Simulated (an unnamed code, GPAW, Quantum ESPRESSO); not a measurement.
# Bands by layer and vacuum level of monolayer ZrSeS, part 6 of 9

Aim: the bands that angle-resolved photoemission would see on monolayer ZrSeS, and the vacuum level.

unnamed code, Quantum ESPRESSO 7.5 and GPAW 26.7.0; DFT, LDA, plane-wave PAW, default files, scalar-relativistic (the session's first sound run).

So far. Step 2 (The crystal that the slab is cut from): At this lattice the functional leaves a pressure of -4.4 GPa, which narrows the bands against the functional's own equilibrium. Step 4 (Bands by layer): The largest force component on a free atom is 0.107 eV/Å. The relaxation held a dispersion term that this run leaves out, so the two needn't agree; the term doesn't enter the levels.

### Step 8. Projected DOS and spectra

Level of this step: DFT, LDA, plane waves, ultrasoft GBRV pseudopotentials, scalar-relativistic (Quantum ESPRESSO).

projwfc.x splits the states by atom and shell, which the spectra need, since each shell has its own cross section.

projwfc.in

```
&projwfc
  prefix = 'pes'
  outdir = './tmp'
  filpdos = 'pes'
  ngauss = 0
  degauss = 0.00882
  DeltaE = 0.05
  Emin = -31.4
  Emax = 10.6
/
```

Launch:

```bash
OMP_NUM_THREADS=1 mpirun -n 4 projwfc.x -in projwfc.in > projwfc.out
```

Log:

```text
[banner, memory and clock lines left out]
Program PROJWFC v.7.5 starts

          URL

     ./tmp/pes.save/

     IMPORTANT: XC functional enforced from input :
     Exchange-correlation= PZ
                           (   1   1   0   0   0   0   0)
     Any further DFT definition will be discarded
     Please, verify this is what you really want

     negative rho (up, down):  6.300E-02 0.000E+00

     Adding external electric field

     Computed dipole along edir(3) :
        Dipole                0.0137 Ry au,          0.0349 Debye
        Dipole field          0.0001 Ry au,

        Potential amp.       -0.0076 Ry
        Total length         32.6495 bohr

     Gaussian broadening (read from input): ngauss,degauss=   0    0.008820

     Calling projwave ....
     one sub-group per band group will be used

     linear algebra parallelized on   4 procs

  Problem Sizes
  natomwfc =           21
  nx       =           11
  nbnd     =           20
  nkstot   =           74
  npwx     =         1610
  nkb      =           54

     Atomic states used for projection
     (read from pseudopotential files):

     state #   1: atom   1 (S  ), wfc  1 (l=0 m= 1)
     state #   2: atom   1 (S  ), wfc  2 (l=1 m= 1)
     state #   3: atom   1 (S  ), wfc  2 (l=1 m= 2)
     state #   4: atom   1 (S  ), wfc  2 (l=1 m= 3)
     state #   5: atom   2 (Zr ), wfc  1 (l=0 m= 1)
     state #   6: atom   2 (Zr ), wfc  2 (l=1 m= 1)
     state #   7: atom   2 (Zr ), wfc  2 (l=1 m= 2)
     state #   8: atom   2 (Zr ), wfc  2 (l=1 m= 3)
     state #   9: atom   2 (Zr ), wfc  3 (l=2 m= 1)
     state #  10: atom   2 (Zr ), wfc  3 (l=2 m= 2)
     state #  11: atom   2 (Zr ), wfc  3 (l=2 m= 3)
     state #  12: atom   2 (Zr ), wfc  3 (l=2 m= 4)
     state #  13: atom   2 (Zr ), wfc  3 (l=2 m= 5)
     state #  14: atom   2 (Zr ), wfc  4 (l=0 m= 1)
     state #  15: atom   2 (Zr ), wfc  5 (l=1 m= 1)
     state #  16: atom   2 (Zr ), wfc  5 (l=1 m= 2)
     state #  17: atom   2 (Zr ), wfc  5 (l=1 m= 3)
     state #  18: atom   3 (Se ), wfc  1 (l=0 m= 1)
     state #  19: atom   3 (Se ), wfc  2 (l=1 m= 1)
     state #  20: atom   3 (Se ), wfc  2 (l=1 m= 2)
     state #  21: atom   3 (Se ), wfc  2 (l=1 m= 3)

 k =   0.0000000000  0.0000000000  0.0000000000
==== e(   1) =   -50.82776 eV ====
     psi = 0.974*[#   5]+0.008*[#  14]+0.007*[#  19]+0.006*[#   2]+0.002*[#   1]
          +0.002*[#   9]+0.001*[#  18]
    |psi|^2 = 1.000
==== e(   2) =   -28.95015 eV ====
     psi = 0.980*[#   6]+0.007*[#  15]+0.005*[#   1]+0.004*[#  18]+0.002*[#  19]

    |psi|^2 = 1.000
==== e(   3) =   -28.82572 eV ====
     psi = 0.894*[#   8]+0.086*[#   7]+0.013*[#  17]+0.003*[#   4]+0.002*[#  21]
          +0.001*[#  16]
    |psi|^2 = 1.000
==== e(   4) =   -28.82572 eV ====
     psi = 0.894*[#   7]+0.086*[#   8]+0.013*[#  16]+0.003*[#   3]+0.002*[#  20]
          +0.001*[#  17]
    |psi|^2 = 1.000
==== e(   5) =   -14.64782 eV ====
     psi = 0.353*[#  14]+0.321*[#  18]+0.297*[#   1]+0.012*[#   5]+0.005*[#  19]
          +0.005*[#   2]+0.003*[#   9]+0.002*[#  15]
    |psi|^2 = 0.999
==== e(   6) =   -13.49979 eV ====
     psi = 0.369*[#   1]+0.344*[#  18]+0.265*[#  15]+0.017*[#   6]+0.002*[#   9]

    |psi|^2 = 0.999
==== e(   7) =    -5.79470 eV ====
     psi = 0.370*[#   2]+0.288*[#   9]+0.241*[#  19]+0.034*[#   1]+0.030*[#  18]
          +0.016*[#  14]+0.012*[#   5]+0.003*[#  15]
    |psi|^2 = 0.994
==== e(   8) =    -4.81383 eV ====
     psi = 0.283*[#   3]+0.248*[#  13]+0.123*[#   4]+0.108*[#  12]+0.087*[#  20]
          +0.076*[#  10]+0.038*[#  21]+0.033*[#  11]
    |psi|^2 = 0.994
==== e(   9) =    -4.81383 eV ====
     psi = 0.283*[#   4]+0.248*[#  12]+0.123*[#   3]+0.108*[#  13]+0.087*[#  21]
          +0.076*[#  11]+0.038*[#  20]+0.033*[#  10]
    |psi|^2 = 0.994
==== e(  10) =    -2.80530 eV ====
     psi = 0.556*[#  19]+0.356*[#   2]+0.057*[#  15]+0.014*[#   1]+0.004*[#  14]
          +0.002*[#   6]+0.002*[#  18]
    |psi|^2 = 0.991
==== e(  11) =    -1.80121 eV ====
     psi = 0.495*[#  20]+0.274*[#   3]+0.118*[#  21]+0.065*[#   4]+0.011*[#  16]
          +0.010*[#  13]+0.008*[#  10]+0.003*[#   7]+0.003*[#  17]+0.002*[#  12]
          +0.002*[#  11]
    |psi|^2 = 0.992
==== e(  12) =    -1.80121 eV ====
     psi = 0.495*[#  21]+0.274*[#   4]+0.118*[#  20]+0.065*[#   3]+0.011*[#  17]
          +0.010*[#  12]+0.008*[#  11]+0.003*[#   8]+0.003*[#  16]+0.002*[#  13]
          +0.002*[#  10]
    |psi|^2 = 0.992
==== e(  13) =    -0.59322 eV ====
     psi = 0.551*[#  10]+0.265*[#  13]+0.103*[#  11]+0.050*[#  12]+0.006*[#   3]
          +0.002*[#  20]+0.001*[#   4]
    |psi|^2 = 0.978
==== e(  14) =    -0.59322 eV ====
     psi = 0.551*[#  11]+0.265*[#  12]+0.103*[#  10]+0.050*[#  13]+0.006*[#   4]
          +0.002*[#  21]+0.001*[#   3]
    |psi|^2 = 0.978
==== e(  15) =     0.42863 eV ====
     psi = 0.647*[#   9]+0.152*[#   2]+0.079*[#  19]+0.037*[#  14]+0.023*[#  18]
          +0.005*[#   1]+0.002*[#  15]+0.001*[#   5]
    |psi|^2 = 0.947
==== e(  16) =     3.06812 eV ====
     psi = 0.378*[#  14]+0.140*[#   1]+0.058*[#  19]+0.050*[#  18]+0.024*[#  15]
          +0.010*[#   2]+0.001*[#   9]
    |psi|^2 = 0.661
[...]
+0.050*[#  20]+0.048*[#   3]+0.041*[#  10]
[...]
+0.050*[#  21]+0.048*[#   4]+0.041*[#  11]
[...]
+0.002*[#  14]+0.001*[#   9]
[...]
+0.001*[#  14]
[...]
k =   0.0000000000  0.0962250449  0.0000000000
[...]
+0.001*[#   1]+0.001*[#   9]
[...]
psi = 0.979*[#   7]+0.015*[#  16]+0.004*[#   3]+0.002*[#  20]
[...]
+0.005*[#  19]+0.005*[#   2]+0.003*[#   9]+0.002*[#  15]+0.001*[#   8]

[...]
+0.004*[#  12]+0.002*[#   9]
[...]
+0.018*[#  14]+0.011*[#   5]+0.003*[#  15]+0.001*[#   4]
[...]
+0.023*[#  19]+0.021*[#  15]+0.002*[#  17]+0.001*[#  14]
[...]
+0.008*[#  21]+0.006*[#   1]+0.003*[#  18]+0.002*[#   6]+0.002*[#  12]
          +0.001*[#  17]
[...]
+0.027*[#  14]+0.023*[#   2]+0.022*[#   9]+0.011*[#   1]+0.007*[#  18]
          +0.004*[#  17]+0.002*[#   8]
[...]
+0.003*[#   7]
[...]
+0.009*[#  14]+0.004*[#  18]+0.004*[#   2]+0.003*[#  19]+0.003*[#   1]

[...]
+0.015*[#   4]+0.012*[#  11]+0.011*[#  18]+0.009*[#  12]+0.002*[#   1]
          +0.001*[#  15]
[...]
+0.002*[#  11]+0.002*[#  17]+0.001*[#  18]
[...]
+0.005*[#  15]
[...]
+0.003*[#   9]+0.002*[#  14]
[...]
+0.002*[#   2]+0.002*[#  12]+0.002*[#   5]
[...]
+0.004*[#  14]+0.003*[#   4]+0.001*[#  11]+0.001*[#  17]
[...]
+0.001*[#   5]
[...]
k =   0.0000000000  0.2886751346  0.0000000000
[...]
+0.003*[#  21]+0.003*[#   2]
[...]
+0.003*[#  19]+0.002*[#  18]+0.001*[#  21]+0.001*[#   4]
[...]
+0.002*[#   1]+0.001*[#  19]
[...]
psi = 0.974*[#   7]+0.016*[#  16]+0.006*[#   3]+0.004*[#  20]
[...]
+0.002*[#  19]+0.002*[#  21]+0.002*[#   4]
[...]
+0.010*[#  17]+0.008*[#   6]+0.001*[#   8]+0.001*[#  14]
[...]
+0.011*[#   1]+0.004*[#  17]+0.004*[#   5]+0.001*[#   6]
[...]
+0.024*[#  17]+0.021*[#  14]+0.007*[#   5]+0.007*[#   8]
[...]
+0.001*[#   7]
[...]
+0.007*[#   1]+0.003*[#   8]
[...]
+0.016*[#   9]+0.002*[#  14]+0.002*[#   5]
[...]
+0.005*[#  12]+0.005*[#  14]+0.001*[#   2]
[...]
k =   0.0000000000  0.3849001795  0.0000000000
[...]
+0.002*[#  19]+0.002*[#   2]+0.002*[#  12]
[...]
psi = 0.972*[#   7]+0.016*[#  16]+0.007*[#   3]+0.005*[#  20]
[...]
+0.002*[#  19]+0.001*[#  21]+0.001*[#   4]
[...]
+0.006*[#   5]+0.004*[#  17]+0.003*[#   9]+0.001*[#   6]
[...]
k =   0.0000000000  0.4811252243  0.0000000000
[...]
psi = 0.970*[#   7]+0.016*[#  16]+0.008*[#   3]+0.005*[#  20]
[...]
+0.009*[#   8]+0.008*[#  14]+0.005*[#   6]+0.003*[#   9]
[...]
psi = 0.849*[#  13]+0.104*[#  10]+0.023*[#  20]+0.014*[#   3]
[...]
k =   0.0000000000 -0.5773502692  0.0000000000
[...]
+0.005*[#   6]+0.003*[#  18]+0.002*[#   4]+0.001*[#  21]
[...]
psi = 0.969*[#   7]+0.016*[#  16]+0.009*[#   3]+0.006*[#  20]
[...]
psi = 0.905*[#  13]+0.088*[#  10]
[...]
k =   0.0833333333  0.0481125224  0.0000000000
[...]
+0.084*[#  13]+0.031*[#  20]+0.030*[#  10]+0.002*[#  17]
[...]
+0.002*[#   6]+0.002*[#  21]+0.001*[#  13]+0.001*[#  16]
[...]
+0.004*[#  18]+0.004*[#   2]+0.003*[#  19]+0.003*[#   1]
[...]
+0.042*[#   4]+0.020*[#  20]+0.014*[#   3]+0.002*[#  17]
[...]
k =   0.0833333333  0.1443375673  0.0000000000
[...]
k =   0.0833333333  0.2405626122  0.0000000000
[...]
k =   0.0833333333  0.3367876570  0.0000000000
[...]
k =   0.0833333333  0.4330127019  0.0000000000
[...]
k =   0.0833333333  0.5292377468  0.0000000000
[...]
k =   0.0833333333 -0.5292377468  0.0000000000
[...]
k =   0.0833333333 -0.4330127019  0.0000000000
[...]
k =   0.0833333333 -0.3367876570  0.0000000000
[...]
k =   0.0833333333 -0.2405626122  0.0000000000
[...]
k =   0.0833333333 -0.1443375673  0.0000000000
[...]
k =   0.0833333333 -0.0481125224  0.0000000000
[...]
+0.042*[#   4]+0.020*[#  20]+0.014*[#   3]+0.002*[#  17]
[...]
k =   0.1666666667  0.0962250449  0.0000000000
[...]
+0.
[... cut ...]
 0.999
[...]
+0.004*[#   8]+0.003*[#   7]+0.002*[#  18]+0.002*[#   6]
[...]
+0.004*[#   2]+0.003*[#  21]+0.002*[#  18]+0.001*[#   1]
[...]
+0.003*[#   4]+0.003*[#  19]+0.003*[#  15]+0.001*[#  17]
[...]
k =   0.4166666667  0.5292377468  0.0000000000
[...]
+0.003*[#   7]+0.003*[#   8]+0.003*[#  18]+0.002*[#   1]
[...]
+0.001*[#  17]
[...]
+0.002*[#   6]
[...]
+0.002*[#   5]
[...]
k =   0.4166666667  0.6254627916  0.0000000000
[...]
+0.001*[#   3]+0.001*[#  20]
[...]
+0.002*[#  18]+0.002*[#  20]
[...]
+0.003*[#   8]+0.003*[#  21]
[...]
+0.003*[#   7]+0.003*[#   8]+0.003*[#  18]+0.002*[#   1]
[...]
+0.004*[#   7]+0.003*[#   9]+0.003*[#  12]
[...]
+0.004*[#   1]+0.003*[#   6]+0.002*[#   7]
[...]
+0.001*[#   7]+0.001*[#   9]
[...]
+0.011*[#   2]+0.007*[#  11]+0.002*[#  17]
[...]
+0.002*[#  14]
[...]
+0.001*[#  17]
[...]
+0.002*[#   6]
[...]
+0.005*[#   5]+0.005*[#   9]
[...]
+0.002*[#   5]
[...]
k =   0.4166666667  0.7216878365  0.0000000000
[...]
+0.003*[#  17]+0.003*[#  21]+0.001*[#  13]+0.001*[#  16]
[...]
+0.001*[#  20]+0.001*[#   4]+0.001*[#  12]
[...]
+0.001*[#  19]+0.001*[#   2]+0.001*[#  18]
[...]
psi = 0.973*[#   6]+0.006*[#   3]+0.006*[#  20]+0.004*[#  15]+0.003*[#   4]
          +0.003*[#  21]+0.002*[#   7]
    |psi|^2 = 1.000
==== e(   5) =   -13.68089 eV ====
     psi = 0.441*[#   1]+0.327*[#  18]+0.083*[#  10]+0.052*[#  13]+0.028*[#  11]
[...]
+0.001*[#   2]+0.001*[#   7]
    |psi|^2 = 1.000
==== e(   6) =   -13.38246 eV ====
     psi = 0.447*[#  18]+0.300*[#   1]+0.139*[#  16]+0.046*[#  17]+0.017*[#  11]
[...]
+0.004*[#  13]
    |psi|^2 = 0.999
==== e(   7) =    -6.06475 eV ====
     psi = 0.275*[#   3]+0.159*[#  20]+0.108*[#  14]+0.092*[#   4]+0.086*[#  10]
[...]
+0.002*[#   1]+0.002*[#  18]+0.002*[#   8]
    |psi|^2 = 0.992
==== e(   8) =    -5.15494 eV ====
     psi = 0.186*[#  20]+0.164*[#   4]+0.157*[#  11]+0.152*[#   3]+0.096*[#  21]
          +0.076*[#  16]+0.052*[#  10]+0.034*[#   2]+0.026*[#  17]+0.019*[#  15]
          +0.007*[#   7]+0.006*[#  19]+0.006*[#   1]+0.003*[#  14]+0.003*[#   8]
          +0.002*[#   6]+0.001*[#  18]+0.001*[#  13]
    |psi|^2 = 0.993
==== e(   9) =    -4.42046 eV ====
     psi = 0.302*[#   4]+0.241*[#   2]+0.162*[#   3]+0.048*[#  13]+0.036*[#   9]
          +0.036*[#  14]+0.034*[#  12]+0.024*[#  15]+0.023*[#  11]+0.017*[#  17]
          +0.016*[#  21]+0.015*[#  10]+0.011*[#   1]+0.009*[#  16]+0.009*[#  20]
          +0.004*[#   8]+0.003*[#   7]+0.002*[#  18]+0.002*[#   6]
    |psi|^2 = 0.994
==== e(  10) =    -4.08723 eV ====
     psi = 0.277*[#  19]+0.139*[#  20]+0.117*[#  21]+0.085*[#  13]+0.064*[#   9]
          +0.064*[#   2]+0.043*[#  11]+0.042*[#   4]+0.041*[#  12]+0.032*[#  15]
          +0.027*[#  18]+0.024*[#  10]+0.018*[#   3]+0.008*[#  14]+0.006*[#  16]
          +0.003*[#   1]+0.002*[#   6]+0.002*[#  17]
    |psi|^2 = 0.995
==== e(  11) =    -3.68967 eV ====
     psi = 0.313*[#  21]+0.259*[#   2]+0.107*[#  20]+0.071*[#  10]+0.065*[#   4]
          +0.051*[#  11]+0.025*[#   1]+0.024*[#  17]+0.023*[#   3]+0.019*[#  14]
          +0.012*[#  12]+0.009*[#  13]+0.008*[#  16]+0.004*[#  15]+0.004*[#  18]
          +0.001*[#   8]+0.001*[#   7]
    |psi|^2 = 0.996
==== e(  12) =    -3.20457 eV ====
     psi = 0.402*
```

This step gave:

```yaml
gap_from_the_dos_mesh: 0.853 eV
share_of_occupied_states_in_no_projected_shell: 0.0033 of the occupied states in the window
```

The DOS has structure finer than the step of the table below, so its rows give means over 2 eV, whole bins alone (the curve runs from -29.1 to 5.43 eV). Peaks (eV: height): total -27.1: 21, -11.8: 7.85, -3.4: 5.36, 2.9: 6.57; S 3p -3.8: 1.34, -3.4: 1.90, -2.8: 2.62, -1.3: 1.17; Se 4p -3.4: 1.47, -2.4: 1.44, -1.3: 2.46, -0.6: 1.72; Zr 4d -2.8: 1.7, 1.5: 2.5, 2.9: 5.33, 4.6: 1.75; Se 4s -11.7: 3.00.

DOS against E, zero at the valence-band maximum; means over each step; 7 of 9 lines; values in states/eV/cell:

```csv
E (eV),total,S 3p,Se 4p,Zr 4d,Se 4s,S 3s,Zr 5p
-28,2.52,0.0190,0.0157,0.00246,0.00421,0.00643,0.0150
-26,0.479,0.00338,0.00263,3.7e-4,4.2e-4,5.4e-4,0.00380
-24,0,0,0,0,0,0,0
-22,0,0,0,0,0,0,0
-20,0,0,0,0,0,0,0
-18,0,0,0,0,0,0,0
-16,0,0,0,0,0,0,0
-14,0.00119,6.0e-6,6.4e-6,0,3.8e-4,3.5e-4,3.3e-5
-12,2.00,0.00360,0.00364,0.154,0.729,0.709,0.303
-10,0,0,0,0,0,0,0
-8,0,0,0,0,0,0,0
-6,0,0,0,0,0,0,0
-4,2.08,0.816,0.486,0.479,0.0249,0.0256,0.138
-2,3.17,1.10,1.19,0.676,0.0289,0.0214,0.106
0,0.851,0.254,0.422,0.137,0.00580,0.00310,0.0155
2,2.66,0.215,0.260,2.06,0.00853,0.00465,0.0210
4,1.53,0.194,0.181,0.834,0.0399,0.0586,0.0901
```

Maxima picked by a test of local sharpness, so broad peaks and shoulders can be missing; peaks within 0.45 eV of a curve's cut are left out. Valence peaks, by row:

```csv
photon energy (eV),binding energy (eV),height (% of the maximum within 13 eV),main shell,its share (%)
21.2,2.749,100,Zr 4d,62.68
21.2,1.249,61.05,Se 4p,48.2
40.8,27.1,633.3,Zr 4p,99.64
40.8,11.8,64.13,S 3s,52.07
40.8,2.749,100,Zr 4d,67.55
40.8,1.249,47.97,Zr 4d,47.36
60,27.1,303.6,Zr 4p,98.61
60,11.8,96.53,S 3s,74.47
60,2.749,100,S 3p,77.29
60,1.199,52.42,S 3p,70.07
1487,27.1,551.5,Zr 4p,99.52
1487,11.8,100,S 3s,46.56
1487,3.249,47.62,Se 4p,37.31
1487,2.699,50.1,Zr 4d,35.8
1487,1.249,45.05,Se 4p,67.96
8048,27.1,368.5,Zr 4p,99.55
8048,11.8,100,Se 4s,65.85
8048,3.299,16.76,Se 4p,55.28
8048,2.349,16.35,Se 4p,63.4
8048,1.249,19.7,Se 4p,80.58
```

Spectra as before, but with a recipe of its own (widths, and in some runs the light), which changes peak heights and what is resolved: Gaussian 0.45 eV, Lorentzian 0.2 eV plus 0 times the binding energy, unpolarised light, analyser at 54.7°, emission 0° from the normal, Fermi edge at 20 K; some photon energies differ too.

(Continued in part 7 of 9.)

[Logs are printed without paths, hosts, clocks, repeated set-up lines and the standing remarks that a program may print on its own settings, such as how far it seeks lower states.]

[Hosts, paths, dates, database ids (printed as entryN), source tags and the programs' standing remarks are cut or masked in the printed files.]

[Maps of the electrostatic potential energy from the unnamed code leave out the sawtooth potential of an applied field or a dipole correction, so their vacuum need not be flat; work functions include it.]
